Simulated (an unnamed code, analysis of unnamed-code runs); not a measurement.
**SiO2 (P3_121):Ga_Si (−1), core-level shifts**

Aim: core-level binding energies of the atoms next to Ga_Si in SiO2 (P3_121), against far atoms. Model: a cell of 72 host atoms with 1 Si taken out and 1 Ga put in, relaxed beforehand.

Method: plane-wave PAW DFT, PBE; single point of a charged defect supercell with a full core hole on one atom; PAW set soft_1, in the unnamed code.

### 1. Set-up

The cell holds 72 atoms: 23 Si, 48 O and 1 Ga. Cell: a = 10.042 Å, b = 10.042 Å, c = 11.019 Å, α = 90.0°, β = 90.0°, γ = 120.0°. It derives from SiO2 (space group P3_121). Nearest the centre at fractional (0.262, 0.262, 0.500): Ga10 at 0.10 Å, O16 at 1.77 Å, O4 at 1.78 Å, O14 at 1.88 Å, O9 at 1.89 Å, Si12 at 3.09 Å, Si2 at 3.10 Å, Si30 at 3.20 Å. The cell carries charge −1.

The cell's shortest repeat is 10.0 Å.

### 2. A core hole on one atom

The cell is charged (−1), so each hole is a run of its own, at one more unit of charge.

Input file core.qm1.Si_a/input.yaml:

```yaml
crystal:
  lattice:
    - [10.04161212, 0.0, 0.0]
    - [-5.02080606, 8.69629119, 0.0]
    - [0.0, 0.0, 11.01850023]
  atoms:
    - { symbol: Si, position: [0.26530098666, 0.26525536163, -0.00053934889] }
    - { symbol: Si, position: [0.00449725277, 0.23449488155, 0.32896561912] }
    - { symbol: Si, position: [0.24200621313, 0.00463070241, 0.16929680392] }
    - { symbol: O, position: [0.13390602605, 0.19867655247, 0.37422606192] }
    - { symbol: O, position: [0.29623261871, 0.42337924196, 0.06534420421] }
    - { symbol: O, position: [0.07113636188, 0.36965662806, 0.22400733327] }
    - { symbol: O, position: [0.21163815259, 0.13080707073, 0.10140931242] }
    - { symbol: O, position: [0.37745754218, 0.08098260089, 0.2702646146] }
    - { symbol: O, position: [0.45563658731, 0.29989163375, 0.44512473106] }
    - { symbol: Ga, position: [0.27196860965, 0.27198499077, 0.49944776425] }
    - { symbol: Si, position: [0.0047120351, 0.24202606606, 0.82964712282] }
    - { symbol: Si, position: [0.23460013381, 0.00458566918, 0.66999591154] }
    - { symbol: O, position: [0.13085479827, 0.2115816982, 0.89750880602] }
    - { symbol: O, position: [0.29975978467, 0.45565386774, 0.5536681815] }
    - { symbol: O, position: [0.08108082945, 0.3775138303, 0.72871396841] }
    - { symbol: O, position: [0.19888210909, 0.13407901158, 0.62477819238] }
    - { symbol: O, position: [0.36981075685, 0.0711636968, 0.77491526964] }
    - { symbol: O, position: [0.42343810369, 0.2962280067, 0.93358190576] }
    - { symbol: Si, position: [0.26004759693, 0.76298411953, 0.0013619041] }
    - { symbol: Si, position: [9.20994e-06, 0.74029815783, 0.33240246382] }
    - { symbol: Si, position: [0.23451677651, 0.49817027129, 0.16709670678] }
    - { symbol: O, position: [0.12510855555, 0.70897732426, 0.40051153466] }
    - { symbol: O, position: [0.29115517796, 0.92134182811, 0.06554749578] }
    - { symbol: O, position: [0.08198623331, 0.87663625741, 0.23214532292] }
    - { symbol: O, position: [0.20767458011, 0.62874968203, 0.10303297989] }
    - { symbol: O, position: [0.36455294994, 0.57786438226, 0.27264878495] }
    - { symbol: O, position: [0.416204594, 0.79595994793, 0.4382552183] }
    - { symbol: Si, position: [0.2594682227, 0.77060650861, 0.50408578107] }
    - { symbol: Si, position: [-0.00354325011, 0.73233282144, 0.83210856847] }
    - { symbol: Si, position: [0.23869695375, 0.5120213957, 0.66438844312] }
    - { symbol: O, position: [0.12279590037, 0.70310655589, 0.90122232311] }
    - { symbol: O, position: [0.29113396425, 0.93377957653, 0.55971055632] }
    - { symbol: O, position: [0.07816865115, 0.86380708317, 0.72973969941] }
    - { symbol: O, position: [0.20515924701, 0.64696893644, 0.61495248138] }
    - { symbol: O, position: [0.36747082641, 0.58454379258, 0.77328996714] }
    - { symbol: O, position: [0.42078734151, 0.7990825587, 0.93768190762] }
    - { symbol: Si, position: [0.7631023542, 0.26010846532, -0.00241853509] }
    - { symbol: Si, position: [0.51198312011, 0.23867111873, 0.33449754178] }
    - { symbol: Si, position: [0.73224919792, -0.00358240129, 0.16682821382] }
    - { symbol: O, position: [0.64691944155, 0.20516792125, 0.38401273091] }
    - { symbol: O, position: [0.79926651616, 0.42084988187, 0.06130088539] }
    - { symbol: O, position: [0.5844951701, 0.36731615377, 0.22550182129] }
    - { symbol: O, position: [0.70312704026, 0.12280291454, 0.09768227051] }
    - { symbol: O, position: [0.86365823639, 0.07807500904, 0.26925549188] }
    - { symbol: O, position: [0.93374487219, 0.2911464082, 0.43920841524] }
    - { symbol: Si, position: [0.77059957663, 0.25953895577, 0.49485177683] }
    - { symbol: Si, position: [0.49827644373, 0.23457335515, 0.83182007788] }
    - { symbol: Si, position: [0.74028249349, 0.00010178613, 0.6665624373] }
[... 6 lines left out ...]
    - { symbol: Si_a, position: [0.75878715314, 0.75877988522, -0.00053940149] }
    - { symbol: Si, position: [0.49247139042, 0.73711024801, 0.33611320836] }
    - { symbol: Si, position: [0.74175649568, 0.49789957051, 0.16375319608] }
[... 4 lines left out ...]
    - { symbol: O, position: [0.87699394966, 0.58184444124, 0.26488226856] }
    - { symbol: O, position: [0.91369740822, 0.79010753451, 0.43178926856] }
    - { symbol: Si, position: [0.75650687756, 0.75657343724, 0.49945562742] }
    - { symbol: Si, position: [0.49793231204, 0.74177631278, 0.83515430171] }
    - { symbol: Si, position: [0.73711282374, 0.49256280785, 0.66277912267] }
    - { symbol: O, position: [0.62307792781, 0.70637246964, 0.89896171285] }
    - { symbol: O, position: [0.78998284431, 0.91372348195, 0.56715285823] }
    - { symbol: O, position: [0.58183926009, 0.87715560403, 0.73413010861] }
    - { symbol: O, position: [0.7064160962, 0.62118139304, 0.5998940275] }
    - { symbol: O, position: [0.86839624938, 0.57259691132, 0.76839183186] }
    - { symbol: O, position: [0.91566002473, 0.7893736467, 0.93236009765] }
basis:
  ecutwfc: 420
  xc_grid: 2
hamiltonian:
  xc: pbe
  pseudopotentials: { kind: paw, core_hole: { Si_a: "2p" }, paw: { folder: soft_1 } }
kpoints:
  mp_grid: { grid: [1, 1, 1] }
magnetization:
  spin_polarized: true
  initial_magnetization: 0
  spin_locking: { lock_magnetization: hard }
scf:
  occupations: { method: fermi_dirac, width: 0.01 }
  max_iter: 100
output: {}
```

Started as:

```console
$ dft run input.yaml --threads 4 --pin off --max-ram 11304MiB --backend cpu --events-out ev --progress --plain --runs-dir out
```

Numbers of over 12 decimals in the logs are rounded to 6 here.

The log of the run:

```text
[... repeated set-up lines and file paths are left out, and long positions are rounded to six places ...]
Engine: dft, aarch64-unknown-linux-gnu
Pseudopotentials: kind: paw
Pseudopotential: Si, paw, valence charge 4, recommended cutoff 420 eV (normal), soft_1/Si.paw
Pseudopotential: O, paw, valence charge 6, recommended cutoff 420 eV (normal), soft_1/O.paw
Pseudopotential: Ga, paw, valence charge 13, recommended cutoff 420 eV (normal), soft_1/Ga.paw
Pseudopotential: Si_a, paw, valence charge 5, recommended cutoff 420 eV (normal), soft_1/Si.paw, 2p core hole on 1 atom (core spin parallel to the valence's): core energy change +131.694939 eV an atom, in the total energy; [...]
Several datasets of one element share the cell: Si, Si_a
Functional definition: PBE
  parameter kappa = 0.804
  parameter beta = 0.066725
  exchange = pbe_x(kappa = kappa, mu = beta*pi^2/3)
  correlation = pbe_c(beta = beta)
Crystal: 72 atoms, lattice volume = 962.188 Å³
Basis set: ecut = 420 eV, 18793 PW (Γ), exchange–correlation on 144×144×150 points (8 copies of the dense FFT grid, shifted against one another)
Bands: 269, of which v1, the nominal top of the filled ones, is band 197 counted from 1 (196 counted from 0)
Symmetry: 1 space group operations
Space group: P1 (ITA 1), of the structure as read, at distance tolerance 9.9e-5 Å
k-points: 1
Non-local potential: Si, projectors of the file, l = 0: 2, l = 1: 2, l = 2: 1
Non-local potential: O, projectors of the file, l = 0: 2, l = 1: 2, l = 2: 1
Non-local potential: Ga, projectors of the file, l = 0: 2, l = 1: 2, l = 2: 3, l = 3: 1
Non-local potential: Si_a, projectors of the file, l = 0: 2, l = 1: 2, l = 2: 1
PAW form: soft (Blöchl's): semilocal exchange-correlation on the pseudo side does not see the compensation charge
PAW one-centre angular grid: Si, 110 points (default); XC on 64 Gauss nodes
PAW one-centre angular grid: O, 110 points (default); XC on 64 Gauss nodes
PAW one-centre angular grid: Ga, 590 points (default); XC on 64 Gauss nodes
PAW one-centre angular grid: Si_a, 110 points (default); XC on its mesh's 2503 points in the sphere
Initial density: superposition of atomic densities (chi_scale 0.1, normalization cell, long waves kept (reshape's long-wave potential 0.40 eV rms))
Initial wavefunctions: pseudopotential atomic-orbital guess
Functional: x = pbe(κ = 0.804, μ = 0.219515), c = pbe(β = 0.066725)
SCF iter   1: F=—  HF=-45661.190822 eV  |F-HF|=—  |Δ(HF+E_count)|=         —  Δρ=6.36e-2 (↑6.36e-2 ↓6.36e-2)  dr2=1.44e2  dr2_m=4.72e-10  M=0.000 μB ∫|m|=0.000 μB  β_m=0.30  ethr=3.10e-3  ⟨swp⟩=6.0  Hψ=2414  notcnv=0  defer=54
preconditioner: auto → Resta (q_TF=auto, 2.351 Å⁻¹)  ε∞=2.8  [insulator: Δε(μ)=5.754 eV  Ē_g=17.907 eV  σ=0.010 eV  W_gap=1.00  n_scr=212 (ndim 8)  ℏωp=23.8 eV  f_vac=0.021  D(μ)=0.00/eV (n_scr^D=0)  ε∞_Penn≈2.8]
spin=Collinear: Resta preconditioning applied to the charge; magnetization (m = ρ↑ − ρ↓) channel mixes plain (no charge-response kernel on spin).
SCF iter   2: F=—  HF=-45627.824986 eV  |F-HF|=—  |Δ(HF+E_count)|=    3.34e1  Δρ=2.93e-2 (↑2.93e-2 ↓2.93e-2)  dr2=3.36e1  dr2_m=5.91e-4  M=0.000 μB ∫|m|=0.055 μB  β_m=0.42  ethr=3.10e-3  ⟨swp⟩=3.0  Hψ=1032  notcnv=0  defer=132
SCF iter   3: F=—  HF=-45620.085694 eV  |F-HF|=—  |Δ(HF+E_count)|=    7.74e0  Δρ=1.24e-2 (↑1.24e-2 ↓1.23e-2)  dr2=3.64e0  dr2_m=1.71e-4  M=0.000 μB ∫|m|=0.071 μB  β_m=0.67  ethr=3.10e-3  ⟨swp⟩=4.0  Hψ=1446  notcnv=0  defer=132
SCF iter   4: F=—  HF=-45619.776083 eV  |F-HF|=—  |Δ(HF+E_count)|=   3.10e-1  Δρ=1.54e-3 (↑1.54e-3 ↓1.52e-3)  dr2=7.31e-2  dr2_m=4.14e-5  M=0.000 μB ∫|m|=0.074 μB  β_m=0.80  ethr=9.23e-4  ⟨swp⟩=3.0  Hψ=930  notcnv=0  defer=134
SCF iter   5: F=—  HF=-45619.824788 eV  |F-HF|=—  |Δ(HF+E_count)|=   4.87e-2  Δρ=8.68e-4 (↑8.58e-4 ↓8.68e-4)  dr2=1.94e-2  dr2_m=4.57e-6  M=0.000 μB ∫|m|=0.077 μB  β_m=0.71  ethr=1.86e-5  ⟨swp⟩=3.0  Hψ=816  notcnv=0  defer=134
SCF iter   6: F=—  HF=-45619.821173 eV  |F-HF|=—  |Δ(HF+E_count)|=   3.62e-3  Δρ=2.26e-4 (↑2.25e-4 ↓2.26e-4)  dr2=1.37e-3  dr2_m=6.41e-7  M=0.000 μB ∫|m|=0.078 μB  β_m=0.72  ethr=4.94e-6  ⟨swp⟩=2.5  Hψ=721  notcnv=0  defer=134
SCF iter   7: F=—  HF=-45619.822345 eV  |F-HF|=—  |Δ(HF+E_count)|=   1.17e-3  Δρ=8.11e-5 (↑8.11e-5 ↓7.99e-5)  dr2=1.89e-4  dr2_m=5.49e-8  M=0.000 μB ∫|m|=0.079 μB  β_m=0.79  ethr=3.48e-7  ⟨swp⟩=2.0  Hψ=808  notcnv=0  defer=134
SCF iter   8: F=—  HF=-45619.822579 eV  |F-HF|=—  |Δ(HF+E_count)|=   2.34e-4  Δρ=5.62e-5 (↑5.59e-5 ↓5.62e-5)  dr2=9.49e-5  dr2_m=5.70e-9  M=0.000 μB ∫|m|=0.079 μB  β_m=0.72  ethr=4.81e-8  ⟨swp⟩=2.0  Hψ=796  notcnv=0  defer=134
SCF iter   9: F=—  HF=-45619.821998 eV  |F-HF|=—  |Δ(HF+E_count)|=   5.81e-4  Δρ=7.90e-6 (↑7.88e-6 ↓7.90e-6)  dr2=2.23e-6  dr2_m=2.11e-10  M=0.000 μB ∫|m|=0.079 μB  β_m=0.77  ethr=2.41e-8  ⟨swp⟩=2.0  Hψ=844  notcnv=0  defer=134
SCF iter  10: F=—  HF=-45619.822001 eV  |F-HF|=—  |Δ(HF+E_count)|=   2.93e-6  Δρ=4.17e-6 (↑4.13e-6 ↓4.17e-6)  dr2=4.75e-7  dr2_m=4.20e-11  M=0.000 μB ∫|m|=0.079 μB  β_m=0.72  ethr=5.65e-10  ⟨swp⟩=2.0  Hψ=798  notcnv=0  defer=134
SCF iter  11: F=-45619.822001 eV  HF=-45619.822001 eV  |F-HF|=7.07e-8  |Δ(HF+E_count)|=   1.46e-7  Δρ=1.69e-6 (↑1.69e-6 ↓1.66e-6)  dr2=8.17e-8  dr2_m=1.67e-11  M=0.000 μB ∫|m|=0.079 μB  ethr=2.54e-11  ⟨swp⟩=2.0  Hψ=1590  notcnv=0
SCF 1 converged in 11 iterations: F = -45619.822001 eV  dr2 = 8.17e-8
  greatest PAW one-centre occupation: 0.996 electrons in one spin orbital (limit 2), on the Ga atom at site 9 (counted from 0), in its partial waves of l = 2
SCF converged after 11 iterations
Stability checked in part: among states of this total moment the steps that led to this state did not find it unstable. No probe was made; neither looks for a lower state of another moment (fixed_total_moment; see scf.lower_state_search)
Magnetization: 0.0000 μB (197.0000 up, 197.0000 down)
Absolute magnetization: 0.0788 μB (∫|ρ↑−ρ↓|, with the PAW one-centre terms)
Spin contamination: 0.0005 ħ² per cell (⟨S²⟩ above its minimum at these occupations)
Per-site moments (μB) at R_I (Å): [(-7.655446431900028e-8, 0.671175), (-1.7829268297024753e-6, 0.656651), (7.931796831900079e-8, 0.669305), [... 69 left out ...]
Free energy (F): -45619.822001 eV
Harris-Foulkes:  -45619.822001 eV  (|F-HF|=7.07e-8)
Internal energy: -45619.822001 eV  (E = F + TS)
E sigma→0 (E₀):  -45619.822001 eV
Fermi energy:    4.887972 (↑ 4.884508, ↓ 4.931754) eV
--- Per-component energies (eV) ---
  E_band       = -1896.495891
  E_kinetic    = 9386.889217
  E_local      = -26228.266494  (includes V_loc(G=0)·N_el)
  E_nonlocal   = 2931.136421
  E_hartree    = 10101.775005
  E_xc         = -4827.740068
  E_vxc        = -5584.703155  (∫ρ·V_xc dr)
  E_paw        = -21597.915020  (= ΣΔE_a)
  E_vpaw       = -2605.150946  (= ΣTr[D̂ρ^β])
  E_aug_tail   = 0.039662  (compensation charges beyond the density's cutoff)
  E_ewald      = -15517.435664
  E_core_change = 131.694939  (= ΣΔE_core)
  E_smearing   = -0.000000  (= −TS)
  E_closure    = 0.000000  (closes the sum)
  Σ components = -45619.822001   (vs F -45619.822001, Δ=0.00e0)
```

Run time: 17 s. Hardware: 4 threads of Arm Neoverse V1, shared host; peak memory 1.7 GiB.

In the SCF lines HF is the Harris–Foulkes energy and dr2 the Hartree energy of the density residual, in eV; the loop may stop once dr2 is under the threshold and the program's other checks hold. Hψ counts applications of the Hamiltonian.

### 3. The other atoms

The same input with the label on another atom. Differences of total energies between atoms of one element are shifts of the binding energy; the hole's own image term cancels, but its interaction with the images of the charged defect depends on where it sits, and is left in.

```
atom  shell  distance (Å)  shift from the farthest atom (eV)  time
 O16     1s          1.77                              -1.54  18 s
 O14     1s          1.88                              -1.51  18 s
 O41     1s          6.81                              +0.00  18 s
Si12     2p          3.09                              -0.70  18 s
Si30     2p          3.20                              -0.68  17 s
Si55     2p          7.43                              +0.00  17 s
```

### 4. Summary of results

```yaml
shift_of_o_1s_on_o16_1p8_a_from_the_centre: -1.54 eV
shift_of_o_1s_on_o14_1p9_a_from_the_centre: -1.51 eV
shift_of_si_2p_on_si12_3p1_a_from_the_centre: -0.70 eV
shift_of_si_2p_on_si30_3p2_a_from_the_centre: -0.68 eV
```

What this shows: The largest shift is -1.54 eV, on O16: a lower binding energy, as for an atom that has gained charge or whose hole is screened by the defect's electrons. Total-energy differences hold the final-state screening. The far atom is only some ångströms off, so it stands for the bulk roughly; holes see their images. What this leaves open: sampling at the zone centre alone can move energies of charged and open-shell states by tenths of an eV or more in cells of this size; PBE makes the gap too small and tends to spread out bound carriers.

[Logs are printed without paths, hosts, clocks, repeated set-up lines and the standing remarks that a program may print on its own settings, such as how far it seeks lower states.]

[Hosts, paths, dates, database ids (printed as entryN), source tags and the programs' standing remarks are cut or masked in the printed files.]

[For some hosts the program warned that the k-mesh of the response run may be too coarse for force constants and the static dielectric constant; such warnings are not shown here.]
